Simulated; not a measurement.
# Tc of YbAs (Fm-3m) from its phonons

Aim: the phonon-mediated transition temperature of YbAs (Fm-3m) at ambient pressure, over a range of μ*. The cell shown first is a relaxed one, from steps not shown here.

Program: an electronic-structure code. Level of theory: DFT PBE, scalar-relativistic, plane waves, PAW. Results are calculated unless marked as measured.

Most raw output is cut from this account.

## (1) The cell after earlier relaxation steps

It takes space group Fm-3m (No. 225, cubic). Conventional cell: a = 5.806 Å, b = 5.806 Å, c = 5.806 Å, α = 90.00°, β = 90.00°, γ = 90.00°. Nearest to Yb lie 6 As at 2.90 Å. Nearest to As lie 6 Yb at 2.90 Å. Farther neighbours are not listed.

## (2) Coupling and resistivity: q 2×2×2, k 6×6×6, scattering 12×12×12

The run that gives the couplings also evaluates McMillan's and Allen and Dynes's formulas and, where asked, the Eliashberg equations, over a range of μ*.

The input, input.yaml:

```yaml
crystal:
  lattice:
    - [0.0, 2.9027677777, 2.9027677777]
    - [2.9027677777, 0.0, 2.9027677777]
    - [2.9027677777, 2.9027677777, 0.0]
  atoms:
    - { symbol: Yb, position: [0.0, 0.0, 0.0] }
    - { symbol: As, position: [0.5, 0.5, 0.5] }
kpoints:
  mp_grid: { grid: [6, 6, 6] }
hamiltonian:
  xc: pbe
scf:
  occupations: { method: methfessel_paxton, width: 0.2 }
output:
  eigenvalues: true
phonons:
  method: dfpt
  qmesh: [2, 2, 2]
  temperatures: { t_max: 1000, t_step: 50 }
  qpath:
    path:
      - [[0.0, 0.0, 0.0], [0.5, 0.0, 0.5], [0.625, 0.25, 0.625]]
      - [[0.375, 0.375, 0.75], [0.0, 0.0, 0.0], [0.5, 0.5, 0.5], [0.5, 0.25, 0.75], [0.5, 0.0, 0.5]]
    npoints: 10
  electrical_resistivity:
    mesh: [12, 12, 12]
    temperatures: [20.0, 50.0, 77.0, 100.0, 150.0, 200.0, 300.0, 400.0, 600.0, 800.0]
  superconductivity: { mesh: [12, 12, 12] }
```

Command:

```sh
dft run input.yaml --threads 4 --pin off --max-ram 10240MiB --backend cpu --events-out ev --progress --plain --runs-dir out
```

Run time: 82 s. Hardware: 4 threads of Arm Neoverse V2, shared host; peak memory 1.8 GiB.

Numbers from this step:

| Quantity | Value |
| --- | --- |
| volume per atom | 24.46 Å³ |
| metallic on mesh | yes |
| gap on the k-mesh | 0 eV |
| zero point energy | 0.04239 eV/cell |
| share of imaginary modes in the plain interpolation between solved wavevectors | 0 |
| highest frequency, solved or plainly interpolated | 166.2 cm⁻¹ |
| Debye temperature (second moment) | 224 K |
| resistivity at 300 K | 12.54 μΩ cm |
| coupling constant λ | 0.1599 |
| density of states at the Fermi level | 1.773 states/eV a spin and cell |
| log mean phonon energy ħω_log | 12.9 meV |
| transport coupling constant λ_tr | 0.1858, 0.1858, 0.1858 (xx, yy, zz) |
| Drude plasma energy | 3.996, 3.996, 3.996 eV (xx, yy, zz) |
| resistivity times mean free path | 9.355, 9.355, 9.355 × 10⁻¹⁶ Ω m² (xx, yy, zz) |
| second-moment phonon energy ħω₂ | 15.11 meV |
| coupling λ by branch | 0.029, 0.0236, 0.02, 0.0379, 0.0281, 0.0214 (branches by rank of frequency) |

An empty cell: under 1 mK by a formula, or no transition down to the floor of the Eliashberg search. Transition temperatures:

```
  μ*  McMillan Tc (K)  Allen–Dynes Tc (K)
0.08                -                   -
 0.1                -                   -
0.12                -                   -
0.13                -                   -
0.14                -                   -
0.16                -                   -
 0.2                -                   -
```

## (3) Electron–phonon run: q 3×3×3, k 9×9×9, scattering 12×12×12

The next rung changes the q mesh, which sets the reach of the force constants and couplings; the k mesh of the density and its response.

Changes to input.yaml since step 2:

```diff
@@ -9,3 +9,3 @@
 kpoints:
-  mp_grid: { grid: [6, 6, 6] }
+  mp_grid: { grid: [9, 9, 9] }
 hamiltonian:
@@ -18,3 +18,3 @@
   method: dfpt
-  qmesh: [2, 2, 2]
+  qmesh: [3, 3, 3]
   temperatures: { t_max: 1000, t_step: 50 }
```

Run time: 3.7 min. Hardware: 4 threads; peak memory 3.4 GiB.

This step gave:

| Item | Value |
| --- | --- |
| zero point energy | 0.04195 eV/cell |
| highest frequency, solved or plainly interpolated | 165 cm⁻¹ |
| Debye temperature (second moment) | 222 K |
| resistivity at 300 K | 12.59 μΩ cm |
| coupling constant λ | 0.1637 |
| density of states at the Fermi level | 1.745 states/eV a spin and cell |
| transport coupling constant λ_tr | 0.1897, 0.1897, 0.1897 (xx, yy, zz) |
| Drude plasma energy | 4.025, 4.025, 4.025 eV (xx, yy, zz) |
| resistivity times mean free path | 9.359, 9.359, 9.359 × 10⁻¹⁶ Ω m² (xx, yy, zz) |
| second-moment phonon energy ħω₂ | 14.92 meV |
| coupling λ by branch | 0.0293, 0.0244, 0.0203, 0.0398, 0.0288, 0.0212 (branches by rank of frequency) |

An empty cell: under 1 mK by a formula, or no transition down to the floor of the Eliashberg search. Transition temperatures:

```
  μ*  McMillan Tc (K)  Allen–Dynes Tc (K)
0.08                -                   -
 0.1                -                   -
0.12                -                   -
0.13                -                   -
0.14                -                   -
0.16                -                   -
 0.2                -                   -
```

## (4) Electron–phonon run: q 4×4×4, k 12×12×12, scattering 16×16×16

The next rung changes the q mesh, which sets the reach of the force constants and couplings; the k mesh of the density and its response; the scattering mesh, which samples the Fermi surface.

input.yaml, the sections that differ from step 3:

```yaml
kpoints:
  mp_grid: { grid: [12, 12, 12] }
phonons:
  method: dfpt
  qmesh: [4, 4, 4]
  temperatures: { t_max: 1000, t_step: 50 }
  qpath:
    path:
      - [[0.0, 0.0, 0.0], [0.5, 0.0, 0.5], [0.625, 0.25, 0.625]]
      - [[0.375, 0.375, 0.75], [0.0, 0.0, 0.0], [0.5, 0.5, 0.5], [0.5, 0.25, 0.75], [0.5, 0.0, 0.5]]
    npoints: 10
  electrical_resistivity:
    mesh: [16, 16, 16]
    temperatures: [20.0, 50.0, 77.0, 100.0, 150.0, 200.0, 300.0, 400.0, 600.0, 800.0]
  superconductivity: { mesh: [16, 16, 16] }
# crystal, hamiltonian, scf, output: as in step 3
```

Run time: 18 min. Hardware: 4 threads; peak memory 7.6 GiB.

This step gave:

| Item | Value |
| --- | --- |
| zero point energy | 0.04186 eV/cell |
| highest frequency, solved or plainly interpolated | 165.1 cm⁻¹ |
| resistivity at 300 K | 12.49 μΩ cm |
| coupling constant λ | 0.164 |
| density of states at the Fermi level | 1.705 states/eV a spin and cell |
| log mean phonon energy ħω_log | 12.37 meV |
| transport coupling constant λ_tr | 0.1857, 0.1857, 0.1857 (xx, yy, zz) |
| Drude plasma energy | 3.99, 3.99, 3.99 eV (xx, yy, zz) |
| resistivity times mean free path | 9.459, 9.459, 9.459 × 10⁻¹⁶ Ω m² (xx, yy, zz) |
| second-moment phonon energy ħω₂ | 14.71 meV |
| coupling λ by branch | 0.0308, 0.0247, 0.0204, 0.0401, 0.0278, 0.0203 (branches by rank of frequency) |

An empty cell: under 1 mK by a formula, or no transition down to the floor of the Eliashberg search. Transition temperatures:

```
  μ*  McMillan Tc (K)  Allen–Dynes Tc (K)
0.08                -                   -
 0.1                -                   -
0.12                -                   -
0.13                -                   -
0.14                -                   -
0.16                -                   -
 0.2                -                   -
```

The Eliashberg function α²F has structure finer than the step of the table below, so its rows give means over 0.5 meV, whole bins alone (the curve runs from 0.08 to 20.4 meV). Peaks (meV: height): α²F 12.24: 0.0659, 16.56: 0.223, 19.75: 0.531; α²F tr 12.24: 0.0901, 16.56: 0.317, 19.75: 0.483.

Table of Eliashberg function α²F by phonon energy; means over each step:

```
phonon energy (meV)      α²F   α²F tr
                0.5   3.0e-6        0
                1.0   1.3e-4   5.0e-6
                1.5  0.00101   2.4e-4
                2.0  0.00185   6.3e-4
                2.5  0.00301  0.00157
                3.0  0.00386  0.00253
                3.5  0.00487  0.00373
                4.0  0.00573  0.00489
                4.5  0.00646  0.00587
                5.0  0.00738  0.00697
                5.5  0.00840  0.00794
                6.0   0.0104  0.00961
                6.5   0.0140   0.0123
                7.0   0.0245   0.0211
                7.5   0.0422   0.0371
                8.0   0.0455   0.0434
                8.5   0.0510   0.0535
                9.0   0.0531   0.0605
                9.5   0.0580   0.0685
               10.0   0.0523   0.0615
               10.5   0.0511   0.0623
               11.0   0.0453   0.0569
               11.5   0.0362   0.0422
               12.0   0.0554   0.0724
               12.5   0.0480   0.0694
               13.0   0.0198   0.0313
               13.5  0.00422  0.00753
               14.0   8.7e-5   1.7e-4
               14.5        0        0
               15.0        0        0
               15.5        0        0
               16.0   0.0304   0.0410
               16.5    0.191    0.267
               17.0    0.180    0.239
               17.5    0.181    0.233
               18.0    0.182    0.228
               18.5    0.184    0.225
               19.0    0.196    0.217
               19.5    0.311    0.301
               20.0    0.143    0.133
```

The Eliashberg function α²F has structure finer than the step of the table below, so its rows give means over 0.5 meV, whole bins alone (the curve runs from 0.08 to 20.4 meV). Peaks (meV: height): α²F 12.24: 0.0659, 16.56: 0.223, 19.75: 0.531; Yb 9.52: 0.0496, 12.24: 0.0608, 19.75: 0.149; As 16.56: 0.211, 19.75: 0.382.

Table of Eliashberg function α²F by phonon energy; means over each step:

```
phonon energy (meV)      α²F       Yb       As
                0.5   3.0e-6        0        0
                1.0   1.3e-4   9.4e-5   3.1e-5
                1.5  0.00101   7.1e-4   3.1e-4
                2.0  0.00185  0.00126   5.5e-4
                2.5  0.00301  0.00211   9.0e-4
                3.0  0.00386  0.00267  0.00115
                3.5  0.00487  0.00340  0.00147
                4.0  0.00573  0.00400  0.00173
                4.5  0.00646  0.00452  0.00191
                5.0  0.00738  0.00521  0.00218
                5.5  0.00840  0.00594  0.00246
                6.0   0.0104  0.00742  0.00301
                6.5   0.0140   0.0101  0.00396
                7.0   0.0245   0.0178  0.00671
                7.5   0.0422   0.0309   0.0113
                8.0   0.0455   0.0336   0.0118
                8.5   0.0510   0.0383   0.0127
                9.0   0.0531   0.0407   0.0124
                9.5   0.0580   0.0457   0.0123
               10.0   0.0523   0.0429  0.00942
               10.5   0.0511   0.0437  0.00741
               11.0   0.0453   0.0401  0.00522
               11.5   0.0362   0.0314  0.00476
               12.0   0.0554   0.0504  0.00504
               12.5   0.0480   0.0443  0.00376
               13.0   0.0198   0.0184  0.00140
               13.5  0.00422  0.00397   2.5e-4
               14.0   8.7e-5   8.7e-5        0
               14.5        0        0        0
               15.0        0        0        0
               15.5        0        0        0
               16.0   0.0304   8.4e-4   0.0296
               16.5    0.191   0.0104    0.181
               17.0    0.180   0.0175    0.162
               17.5    0.181   0.0213    0.159
               18.0    0.182   0.0271    0.155
               18.5    0.184   0.0349    0.149
               19.0    0.196   0.0452    0.150
               19.5    0.311   0.0828    0.228
               20.0    0.143   0.0380    0.105
```

## (5) Outcome

```yaml
meshes: q 4×4×4, k 12×12×12, scattering 16×16×16
coupling_constant_lambda: 0.164
log_mean_phonon_energy_omega_log: 12.4 meV
```

In words: In the last run (PBE, q 4×4×4, k 12×12×12, scattering 16×16×16), with λ = 0.16 and ħω_log = 12.4 meV, Tc at μ* = 0.13 is under 1 mK by the formulas. In that run Allen and Dynes's formula gives no transition above 0.05 K at μ* = 0.10 or more. By the run's own test λ is not converged in the fine mesh: it moves by 20 % between the two finest, and by up to 28 % in the other runs. The run's transport test calls it not converged in the mesh; ρ(300 K) moves by 9 % in the component that moves most. Over the runs, λ takes the values 0.160, 0.164 and 0.164, in the order shown. In this family the pairing and the mass enhancement may come from spin or valence fluctuations and not from phonons. μ* is a typed number, phonons are harmonic, and spin fluctuations are left out; with λ this near or under μ*(1 + 0.62 λ), the formulas give Tc only to its order of magnitude, or none.

[Logs are printed without paths, hosts, clocks, repeated set-up lines and the standing remarks that a program may print on its own settings, such as how far it seeks lower states.]

[Hosts, paths, dates, database ids (printed as entryN), source tags and the programs' standing remarks are cut or masked in the printed files.]
